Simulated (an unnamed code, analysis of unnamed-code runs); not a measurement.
**Hyperfine coupling of the H centre (neutral interstitial F) in BaF2 (PBE)**

Subject: H centre (neutral interstitial F) in BaF2. Wanted: its hyperfine coupling, in one set-up (PBE, 96-site cell, PBE lattice, 420 eV, k: the single point 1/4 1/4 1/4 then 2x2x2 shifted 0.5 0.5 0.5). The model is a cell of 96 host atoms with 1 F put in. The isotropic coupling follows from the spin density at the nucleus, the nuclear g-factor and the total spin. A local or semilocal functional is the cheapest first rung.

Measured beforehand: 19F on the interstitial side, contact part, printed as 265 G: 742.7 MHz, by EPR (spin resonance) (quoted in “Geometry and charge distribution of H centres in the fluorite structure”, 1981, S Parker, K S Song, C R A Catlow and A M Stoneham, quoting earlier work (1974)). 19F on the lattice side, contact part, printed as 246 G: 689.4 MHz, by EPR (spin resonance) (quoted in “Geometry and charge distribution of H centres in the fluorite structure”, 1981, S Parker, K S Song, C R A Catlow and A M Stoneham, quoting earlier work (1974)). The runs below try to reproduce this.

Main program and level: unnamed code; plane-wave PAW DFT, PBE; relaxation of all atoms of a defect supercell.

**1. Starting point**

The cell holds 97 atoms: 32 Ba and 65 F. Cell: a = 12.492 Å, b = 12.492 Å, c = 12.492 Å, α = 90.0°, β = 90.0°, γ = 90.0°. It derives from BaF2 (space group Fm-3m). Nearest the centre at fractional (0.338, 0.338, 0.338): F97 at 0.81 Å, F12 at 1.16 Å, Ba27 at 2.55 Å, Ba16 at 2.55 Å, Ba50 at 2.55 Å, F6 at 2.74 Å, F7 at 2.74 Å, F8 at 2.74 Å.

The host's primitive cell comes from a first run (plane-wave PAW DFT, PBE; relaxation of the host's cell and atoms): vectors of 4.417, 4.417 and 4.417 Å. That is 20.31 Å³ an atom, 2.2 % over the diffraction cell's volume. The supercell is built on it.

**2. Relaxation, charge 0**

Every later number rests on the structure around the defect, so the atoms are relaxed at the host's lattice first.

The input, relax/input.yaml:

```yaml
relax:
  f_tol: 0.02
  max_steps: 80
  escape_saddle: false
crystal:
  lattice:
    - [12.49198254, 0.0, 0.0]
    - [0.0, 12.49198254, 0.0]
    - [0.0, 0.0, 12.49198254]
  atoms:
    - { symbol: Ba, position: [0.0, 0.0, 0.0] }
    - { symbol: Ba, position: [0.0, 0.25, 0.25] }
    - { symbol: Ba, position: [0.25, 0.0, 0.25] }
    - { symbol: Ba, position: [0.25, 0.25, 0.0] }
    - { symbol: F, position: [0.125, 0.125, 0.125] }
    - { symbol: F, position: [0.125, 0.375, 0.375] }
    - { symbol: F, position: [0.375, 0.125, 0.375] }
    - { symbol: F, position: [0.375, 0.375, 0.125] }
    - { symbol: F, position: [0.125, 0.125, 0.375] }
    - { symbol: F, position: [0.125, 0.375, 0.125] }
    - { symbol: F, position: [0.375, 0.125, 0.125] }
    - { symbol: F, position: [0.391178377, 0.391178377, 0.391178377] }
[... 3 atom lines left out ...]
    - { symbol: Ba, position: [0.25, 0.25, 0.5] }
    - { symbol: F, position: [0.125, 0.125, 0.625] }
[... 2 atom lines left out ...]
    - { symbol: F, position: [0.375, 0.375, 0.625] }
[... 1 atom line left out ...]
    - { symbol: F, position: [0.125, 0.375, 0.625] }
    - { symbol: F, position: [0.375, 0.125, 0.625] }
    - { symbol: F, position: [0.375, 0.375, 0.875] }
[... 2 atom lines left out ...]
    - { symbol: Ba, position: [0.25, 0.5, 0.25] }
[... 1 atom line left out ...]
    - { symbol: F, position: [0.125, 0.625, 0.125] }
[... 1 atom line left out ...]
    - { symbol: F, position: [0.375, 0.625, 0.375] }
[... 1 atom line left out ...]
    - { symbol: F, position: [0.125, 0.625, 0.375] }
[... 1 atom line left out ...]
    - { symbol: F, position: [0.375, 0.625, 0.125] }
[... 1 atom line left out ...]
    - { symbol: Ba, position: [0.0, 0.5, 0.5] }
[... 1 atom line left out ...]
    - { symbol: Ba, position: [0.25, 0.5, 0.75] }
    - { symbol: Ba, position: [0.25, 0.75, 0.5] }
    - { symbol: F, position: [0.125, 0.625, 0.625] }
[... 5 atom lines left out ...]
    - { symbol: F, position: [0.375, 0.625, 0.625] }
[... 2 atom lines left out ...]
    - { symbol: Ba, position: [0.5, 0.25, 0.25] }
[... 2 atom lines left out ...]
    - { symbol: F, position: [0.625, 0.125, 0.125] }
    - { symbol: F, position: [0.625, 0.375, 0.375] }
[... 2 atom lines left out ...]
    - { symbol: F, position: [0.625, 0.125, 0.375] }
    - { symbol: F, position: [0.625, 0.375, 0.125] }
[... 1 atom line left out ...]
    - { symbol: F, position: [0.875, 0.375, 0.375] }
    - { symbol: Ba, position: [0.5, 0.0, 0.5] }
    - { symbol: Ba, position: [0.5, 0.25, 0.75] }
[... 1 atom line left out ...]
    - { symbol: Ba, position: [0.75, 0.25, 0.5] }
    - { symbol: F, position: [0.625, 0.125, 0.625] }
[... 4 atom lines left out ...]
    - { symbol: F, position: [0.625, 0.375, 0.625] }
[... 2 atom lines left out ...]
    - { symbol: Ba, position: [0.5, 0.5, 0.0] }
    - { symbol: Ba, position: [0.5, 0.75, 0.25] }
    - { symbol: Ba, position: [0.75, 0.5, 0.25] }
[... 1 atom line left out ...]
    - { symbol: F, position: [0.625, 0.625, 0.125] }
[... 3 atom lines left out ...]
    - { symbol: F, position: [0.625, 0.625, 0.375] }
[... 3 atom lines left out ...]
    - { symbol: Ba, position: [0.5, 0.5, 0.5] }
[... 11 atom lines left out ...]
    - { symbol: F, position: [0.300504, 0.300504, 0.300504] }
basis:
  ecutwfc: 420
  xc_grid: 2
hamiltonian:
  xc: pbe
kpoints:
  mp_grid: { grid: [1, 1, 1], shift: [0.25, 0.25, 0.25] }
magnetization:
  spin_polarized: true
  initial_magnetization: 1
  spin_locking: { lock_magnetization: hard }
scf:
  occupations: { method: fermi_dirac, width: 0.01 }
  max_iter: 120
output:
  forces: true
checkpoint:
  write: "../relax.run"
  compress: false
  write_wavefunctions: true
  write_every: 100000
```

Run with:

```
$ dft run input.yaml --threads 4 --pin off --max-ram 7536MiB --backend cpu --events-out ev --progress --plain --runs-dir out
```

Numbers of over 12 decimals in the logs are rounded to 6 here.

What it wrote:

```text
[... repeated set-up lines and file paths are left out, and long positions are rounded to six places ...]
Engine: dft, aarch64-unknown-linux-gnu
Pseudopotentials: kind: paw
Pseudopotential: Ba, paw, valence charge 10, recommended cutoff 420 eV (normal), Ba.paw
Pseudopotential: F, paw, valence charge 7, recommended cutoff 420 eV (normal), F.paw
Functional definition: PBE
  parameter kappa = 0.804
  parameter beta = 0.066725
  exchange = pbe_x(kappa = kappa, mu = beta*pi^2/3)
  correlation = pbe_c(beta = beta)
Crystal: 97 atoms, lattice volume = 1949.369 Å³
Basis set: ecut = 420 eV, 38089 PW (Γ), exchange–correlation on 180×180×180 points (8 copies of the dense FFT grid, shifted against one another)
Bands: 485, of which v1, the nominal top of the filled ones, is band 388 counted from 1 (387 counted from 0)
Symmetry: 6 space group operations
Space group: R3m (ITA 160), of the structure as read, at distance tolerance 1.2e-4 Å
Magnetic group: BNS 160.65 (UNI 1295), of the structure as read, at distance tolerance 1.2e-4 Å
k-points: 1
Non-local potential: Ba, projectors of the file, l = 0: 3, l = 1: 2, l = 2: 2, l = 3: 2
Non-local potential: F, projectors of the file, l = 0: 2, l = 1: 2, l = 2: 1
PAW form: soft (Blöchl's): semilocal exchange-correlation on the pseudo side does not see the compensation charge
PAW one-centre angular grid: Ba, 194 points (default); XC on 64 Gauss nodes
PAW one-centre angular grid: F, 110 points (default); XC on 64 Gauss nodes
Initial density: superposition of atomic densities (chi_scale 0.1, normalization cell, long waves kept (reshape's long-wave potential 0.34 eV rms))
Starting moments: Σ|m| = 1 μB on 97 of 97 sites
Initial wavefunctions: pseudopotential atomic-orbital guess
Functional: x = pbe(κ = 0.804, μ = 0.219515), c = pbe(β = 0.066725)
SCF iter   1: F=—  HF=-243216.982597 eV  |F-HF|=—  |Δ(HF+E_count)|=         —  Δρ=7.26e-2 (↑7.06e-2 ↓7.26e-2)  dr2=3.67e2  dr2_m=7.75e-1  M=1.000 μB ∫|m|=1.076 μB  β_m=0.30  ethr=3.10e-3  ⟨swp⟩=7.0  Hψ=4824  notcnv=0  defer=138
preconditioner: auto → Resta (q_TF=auto, 2.340 Å⁻¹)  ε∞=4.7  [insulator: Δε(μ)=0.330 eV  Ē_g=10.614 eV  σ=0.010 eV  W_gap=1.00  n_scr=436 (ndim 8)  ℏωp=20.3 eV  f_vac=0.000  D(μ)=0.00/eV (n_scr^D=0)  ε∞_Penn≈4.7]
spin=Collinear: Resta preconditioning applied to the charge; magnetization (m = ρ↑ − ρ↓) channel mixes plain (no charge-response kernel on spin).
SCF iter   2: F=—  HF=-243139.177670 eV  |F-HF|=—  |Δ(HF+E_count)|=    7.78e1  Δρ=2.08e-2 (↑1.87e-2 ↓2.08e-2)  dr2=5.33e1  dr2_m=7.20e-1  M=1.000 μB ∫|m|=1.107 μB  β_m=0.35  ethr=3.10e-3  ⟨swp⟩=4.5  Hψ=2273  notcnv=0  defer=174
SCF iter   3: F=—  HF=-243127.472718 eV  |F-HF|=—  |Δ(HF+E_count)|=    1.17e1  Δρ=1.16e-2 (↑1.07e-2 ↓1.16e-2)  dr2=1.94e1  dr2_m=2.78e-1  M=1.000 μB ∫|m|=1.097 μB  β_m=0.68  ethr=3.10e-3  ⟨swp⟩=3.0  Hψ=1524  notcnv=0  defer=186
SCF iter   4: F=—  HF=-243122.102197 eV  |F-HF|=—  |Δ(HF+E_count)|=    5.37e0  Δρ=1.48e-2 (↑5.40e-3 ↓1.48e-2)  dr2=5.69e0  dr2_m=5.54e-1  M=1.000 μB ∫|m|=1.103 μB  β_m=0.57  ethr=2.50e-3  ⟨swp⟩=4.5  Hψ=1918  notcnv=0  defer=186
SCF iter   5: F=—  HF=-243121.421835 eV  |F-HF|=—  |Δ(HF+E_count)|=   6.80e-1  Δρ=2.95e-3 (↑2.52e-3 ↓2.95e-3)  dr2=6.24e-1  dr2_m=6.83e-3  M=1.000 μB ∫|m|=1.098 μB  β_m=0.70  ethr=7.34e-4  ⟨swp⟩=2.5  Hψ=1869  notcnv=0  defer=186
SCF iter   6: F=—  HF=-243121.767989 eV  |F-HF|=—  |Δ(HF+E_count)|=   3.46e-1  Δρ=1.40e-3 (↑1.24e-3 ↓1.40e-3)  dr2=1.29e-1  dr2_m=7.01e-4  M=1.000 μB ∫|m|=1.101 μB  β_m=0.71  ethr=8.06e-5  ⟨swp⟩=4.5  Hψ=1883  notcnv=0  defer=186
SCF iter   7: F=—  HF=-243121.860366 eV  |F-HF|=—  |Δ(HF+E_count)|=   9.24e-2  Δρ=8.80e-4 (↑5.73e-4 ↓8.80e-4)  dr2=3.17e-2  dr2_m=1.14e-3  M=1.000 μB ∫|m|=1.098 μB  β_m=0.69  ethr=1.66e-5  ⟨swp⟩=5.0  Hψ=1976  notcnv=0  defer=186
SCF iter   8: F=—  HF=-243121.892482 eV  |F-HF|=—  |Δ(HF+E_count)|=   3.21e-2  Δρ=2.45e-4 (↑1.78e-4 ↓2.45e-4)  dr2=2.84e-3  dr2_m=9.13e-5  M=1.000 μB ∫|m|=1.099 μB  β_m=0.81  ethr=4.09e-6  ⟨swp⟩=4.0  Hψ=1913  notcnv=0  defer=186
SCF iter   9: F=—  HF=-243121.901450 eV  |F-HF|=—  |Δ(HF+E_count)|=   8.97e-3  Δρ=2.30e-4 (↑1.46e-4 ↓2.30e-4)  dr2=1.89e-3  dr2_m=6.78e-5  M=1.000 μB ∫|m|=1.098 μB  β_m=0.65  ethr=3.67e-7  ⟨swp⟩=3.0  Hψ=1576  notcnv=0  defer=186
SCF iter  10: F=—  HF=-243121.901778 eV  |F-HF|=—  |Δ(HF+E_count)|=   3.29e-4  Δρ=3.13e-5 (↑2.42e-5 ↓3.13e-5)  dr2=3.91e-5  dr2_m=1.77e-6  M=1.000 μB ∫|m|=1.098 μB  β_m=0.78  ethr=2.44e-7  ⟨swp⟩=2.0  Hψ=1504  notcnv=0  defer=186
SCF iter  11: F=—  HF=-243121.901970 eV  |F-HF|=—  |Δ(HF+E_count)|=   1.92e-4  Δρ=1.82e-5 (↑1.56e-5 ↓1.82e-5)  dr2=1.36e-5  dr2_m=3.26e-7  M=1.000 μB ∫|m|=1.098 μB  β_m=0.73  ethr=1.29e-9  ⟨swp⟩=4.0  Hψ=2951  notcnv=0
SCF iter  12: F=-243121.901988 eV  HF=-243121.901986 eV  |F-HF|=1.67e-6  |Δ(HF+E_count)|=   1.58e-5  Δρ=1.07e-5 (↑7.35e-6 ↓1.07e-5)  dr2=3.89e-6  dr2_m=2.34e-7  M=1.000 μB ∫|m|=1.098 μB  ethr=1.29e-9  ⟨swp⟩=4.0  Hψ=2552  notcnv=0
SCF 1 converged in 12 iterations: F = -243121.901988 eV  dr2 = 3.89e-6
  greatest PAW one-centre occupation: 0.955 electrons in one spin orbital (limit 2), on the Ba atom at site 84 (counted from 0), in its partial waves of l = 0
relax step   1: F+E_penalty+E_count = -243121.90198794 eV  Δ(F+E_penalty+E_count) = +0.000e0 eV  max|allowed force component| = 8.411e-1 eV/Å  Δτ_max = 0.0000 Å  (12 SCF iters, dr2 threshold 1.00e-5 eV, accepted)
[... the SCF cycles and remarks between the steps are left out from here to the last step ...]
relax step   2: F+E_penalty+E_count = -243122.08294028 eV  Δ(F+E_penalty+E_count) = -1.810e-1 eV  max|allowed force component| = 4.122e-1 eV/Å  Δτ_max = 0.1997 Å  (8 SCF iters, dr2 threshold 4.42e-5 eV, accepted)
relax step   3: F+E_penalty+E_count = -243122.29669467 eV  Δ(F+E_penalty+E_count) = -2.138e-1 eV  max|allowed force component| = 6.807e-2 eV/Å  Δτ_max = 0.2000 Å  (9 SCF iters, dr2 threshold 1.06e-5 eV, accepted)
relax step   4: F+E_penalty+E_count = -243122.31538931 eV  Δ(F+E_penalty+E_count) = -1.869e-2 eV  max|allowed force component| = 4.602e-2 eV/Å  Δτ_max = 0.1324 Å  (11 SCF iters, accepted)
relax step   5: F+E_penalty+E_count = -243122.32162027 eV  Δ(F+E_penalty+E_count) = -6.231e-3 eV  max|allowed force component| = 2.184e-2 eV/Å  Δτ_max = 0.0133 Å  (8 SCF iters, accepted)
SCF iter   1: F=—  HF=-243122.317087 eV  |F-HF|=—  |Δ(HF+E_count)|=         —  Δρ=1.23e-3 (↑2.39e-4 ↓1.23e-3)  dr2=1.06e-2  dr2_m=6.95e-3  M=1.000 μB ∫|m|=1.099 μB  β_m=0.30  ethr=4.40e-6  ⟨swp⟩=5.5  Hψ=2635  notcnv=0  defer=186
SCF iter   2: F=—  HF=-243122.319352 eV  |F-HF|=—  |Δ(HF+E_count)|=   2.27e-3  Δρ=8.09e-4 (↑1.96e-4 ↓8.09e-4)  dr2=2.63e-3  dr2_m=3.13e-3  M=1.000 μB ∫|m|=1.099 μB  β_m=0.44  ethr=1.37e-6  ⟨swp⟩=2.0  Hψ=1657  notcnv=0  defer=186
SCF iter   3: F=—  HF=-243122.321960 eV  |F-HF|=—  |Δ(HF+E_count)|=   2.61e-3  Δρ=4.40e-4 (↑8.47e-5 ↓4.40e-4)  dr2=1.82e-3  dr2_m=8.83e-4  M=1.000 μB ∫|m|=1.099 μB  β_m=0.46  ethr=3.39e-7  ⟨swp⟩=2.0  Hψ=1496  notcnv=0  defer=186
SCF iter   4: F=—  HF=-243122.322562 eV  |F-HF|=—  |Δ(HF+E_count)|=   6.02e-4  Δρ=1.08e-4 (↑3.37e-5 ↓1.08e-4)  dr2=2.18e-4  dr2_m=4.88e-5  M=1.000 μB ∫|m|=1.099 μB  β_m=0.40  ethr=2.35e-7  ⟨swp⟩=2.0  Hψ=1496  notcnv=0  defer=186
SCF iter   5: F=—  HF=-243122.322572 eV  |F-HF|=—  |Δ(HF+E_count)|=   1.01e-5  Δρ=3.09e-5 (↑1.81e-5 ↓3.09e-5)  dr2=1.17e-5  dr2_m=5.33e-6  M=1.000 μB ∫|m|=1.099 μB  β_m=0.62  ethr=2.81e-8  ⟨swp⟩=2.0  Hψ=1496  notcnv=0  defer=186
SCF iter   6: F=—  HF=-243122.322619 eV  |F-HF|=—  |Δ(HF+E_count)|=   4.70e-5  Δρ=8.26e-6 (↑3.97e-6 ↓8.26e-6)  dr2=1.46e-6  dr2_m=2.94e-7  M=1.000 μB ∫|m|=1.099 μB  β_m=0.59  ethr=1.51e-9  ⟨swp⟩=2.0  Hψ=1527  notcnv=0  defer=186
SCF iter   7: F=—  HF=-243122.322619 eV  |F-HF|=—  |Δ(HF+E_count)|=   2.21e-8  Δρ=2.89e-6 (↑1.60e-6 ↓2.89e-6)  dr2=2.03e-7  dr2_m=4.16e-8  M=1.000 μB ∫|m|=1.099 μB  β_m=0.68  ethr=1.88e-10  ⟨swp⟩=2.0  Hψ=1493  notcnv=0  defer=186
SCF iter   8: F=-243122.322619 eV  HF=-243122.322619 eV  |F-HF|=1.57e-9  |Δ(HF+E_count)|=   6.17e-8  Δρ=7.98e-7 (↑5.78e-7 ↓7.98e-7)  dr2=2.52e-8  dr2_m=1.34e-9  M=1.000 μB ∫|m|=1.099 μB  ethr=1.29e-11  ⟨swp⟩=4.0  Hψ=2696  notcnv=0
SCF 6 converged in 8 iterations: F = -243122.322619 eV  dr2 = 2.52e-8
relax step   6: F+E_penalty+E_count = -243122.32261890 eV  Δ(F+E_penalty+E_count) = -9.986e-4 eV  max|allowed force component| = 6.939e-3 eV/Å  Δτ_max = 0.0235 Å  (8 SCF iters, accepted)
NSCF: frozen V_eff on 1 k-points
the band table was solved once a step of the walk had ended and its energy, with any forces and stress, was formed, with the checks that follow a solve (3622 applications of the Hamiltonian). They found nothing against the state; [...]
SCF converged after 8 iterations
Stability checked in part: among states of this total moment the steps that led to this state did not find it unstable. No probe was made; neither looks for a lower state of another moment (fixed_total_moment; see scf.lower_state_search)
Magnetization: 1.0000 μB (388.0000 up, 387.0000 down)
Absolute magnetization: 1.1011 μB (∫|ρ↑−ρ↓|, with the PAW one-centre terms)
Spin contamination: 0.0023 ħ² per cell (⟨S²⟩ above its minimum at these occupations)
Per-site moments (μB) at R_I (Å): [(0.00035721, 1.114659), (-0.000209225, 1.111507), (-0.000209225, 1.111507), [... 94 left out ...]
Free energy (F): -243122.322619 eV
Harris-Foulkes:  -243122.322619 eV  (|F-HF|=1.57e-9)
Internal energy: -243122.322619 eV  (E = F + TS)
E sigma→0 (E₀):  -243122.322619 eV
Fermi energy:    3.233992 (↑ 6.543904, ↓ 3.233751) eV
--- Per-component energies (eV) ---
  E_band       = -3422.983960
  E_kinetic    = 18861.643971
  E_local      = -50670.549602  (includes V_loc(G=0)·N_el)
  E_nonlocal   = 6584.683909
  E_hartree    = 19149.993336
  E_xc         = -10635.241035
  E_vxc        = -11074.068623  (∫ρ·V_xc dr)
  E_paw        = -180247.855535  (= ΣΔE_a)
  E_vpaw       = -5424.810243  (= ΣTr[D̂ρ^β])
  E_aug_tail   = 0.133764  (compensation charges beyond the density's cutoff)
  E_ewald      = -46165.131427
  E_smearing   = -0.000000  (= −TS)
  E_closure    = -0.000000  (closes the sum)
  Σ components = -243122.322619   (vs F -243122.322619, Δ=0.00e0)
--- Forces (eV/Å), atoms counted from 1 ---
  atom   1  Ba    -0.00249329    -0.00249329    -0.00249329
  atom   2  Ba    -0.00178236     0.00091675     0.00091675
  [... 3 atoms left out ...]
  atom   6  F      0.00693895    -0.00028285    -0.00028285
  atom   7  F     -0.00028285     0.00693895    -0.00028285
  atom   8  F     -0.00028285    -0.00028285     0.00693895
  [... 3 atoms left out ...]
  atom  12  F      0.00128525     0.00128525     0.00128525
  [... 3 atoms left out ...]
  atom  16  Ba    -0.00664285    -0.00664285    -0.00270965
  [... 3 atoms left out ...]
  atom  20  F      0.00593361     0.00593361    -0.00020957
  [... 6 atoms left out ...]
  atom  27  Ba    -0.00664285    -0.00270965    -0.00664285
  [... 22 atoms left out ...]
  atom  50  Ba    -0.00270965    -0.00664285    -0.00664285
  [... 34 atoms left out ...]
  atom  85  Ba     0.00220381     0.00220381     0.00220381
  [... 11 atoms left out ...]
  atom  97  F     -0.00285993    -0.00285993    -0.00285993
  max |Σ_I F_I| component: 3.70e-5 eV/Å
--- Band table (eV) ---
  k-point 0 ↑: bands = ["-20.0772", "-20.0285", "-19.9817", "-19.9817", [... 477 left out ...] "12.8922", "12.9257", "12.9257", "12.9773"]
  k-point 0 ↓: bands = ["-20.0673", "-20.0230", "-19.9818", "-19.9818", [... 477 left out ...] "12.8980", "12.9274", "12.9274", "12.9812"]
--- Relaxed structure (6 steps of the walk, 6 accepted, 0 SCFs on fresh bases) ---
  F+E_penalty+E_count = -243122.32261890 eV   max|allowed force component| = 6.939e-3 eV/Å
  atoms:
    - { symbol: Ba, position: [0.001479, 0.001479, 0.001479] }
    - { symbol: Ba, position: [0.002044, 0.252067, 0.252067] }
    [... 3 atoms left out ...]
    - { symbol: F, position: [0.116297, 0.381439, 0.381439] }
    - { symbol: F, position: [0.381439, 0.116297, 0.381439] }
    - { symbol: F, position: [0.381439, 0.381439, 0.116297] }
    [... 3 atoms left out ...]
    - { symbol: F, position: [0.374917, 0.374917, 0.374917] }
    [... 3 atoms left out ...]
    - { symbol: Ba, position: [0.246270, 0.246270, 0.500512] }
    [... 3 atoms left out ...]
    - { symbol: F, position: [0.375251, 0.375251, 0.619558] }
    [... 6 atoms left out ...]
    - { symbol: Ba, position: [0.246270, 0.500512, 0.246270] }
    [... 22 atoms left out ...]
    - { symbol: Ba, position: [0.500512, 0.246270, 0.246270] }
    [... 34 atoms left out ...]
    - { symbol: Ba, position: [0.503553, 0.503553, 0.503553] }
    [... 11 atoms left out ...]
    - { symbol: F, position: [0.278816, 0.278816, 0.278816] }
```

Wall time 14 min (4 threads of Arm Neoverse V1, shared host); peak memory 5.6 GiB.

[end of part 1 of 2]

[Logs are printed without paths, hosts, clocks, repeated set-up lines and the standing remarks that a program may print on its own settings, such as how far it seeks lower states.]

[Hosts, paths, dates, database ids (printed as entryN), source tags and the programs' standing remarks are cut or masked in the printed files.]

[For some hosts the program warned that the k-mesh of the response run may be too coarse for force constants and the static dielectric constant; such warnings are not shown here.]
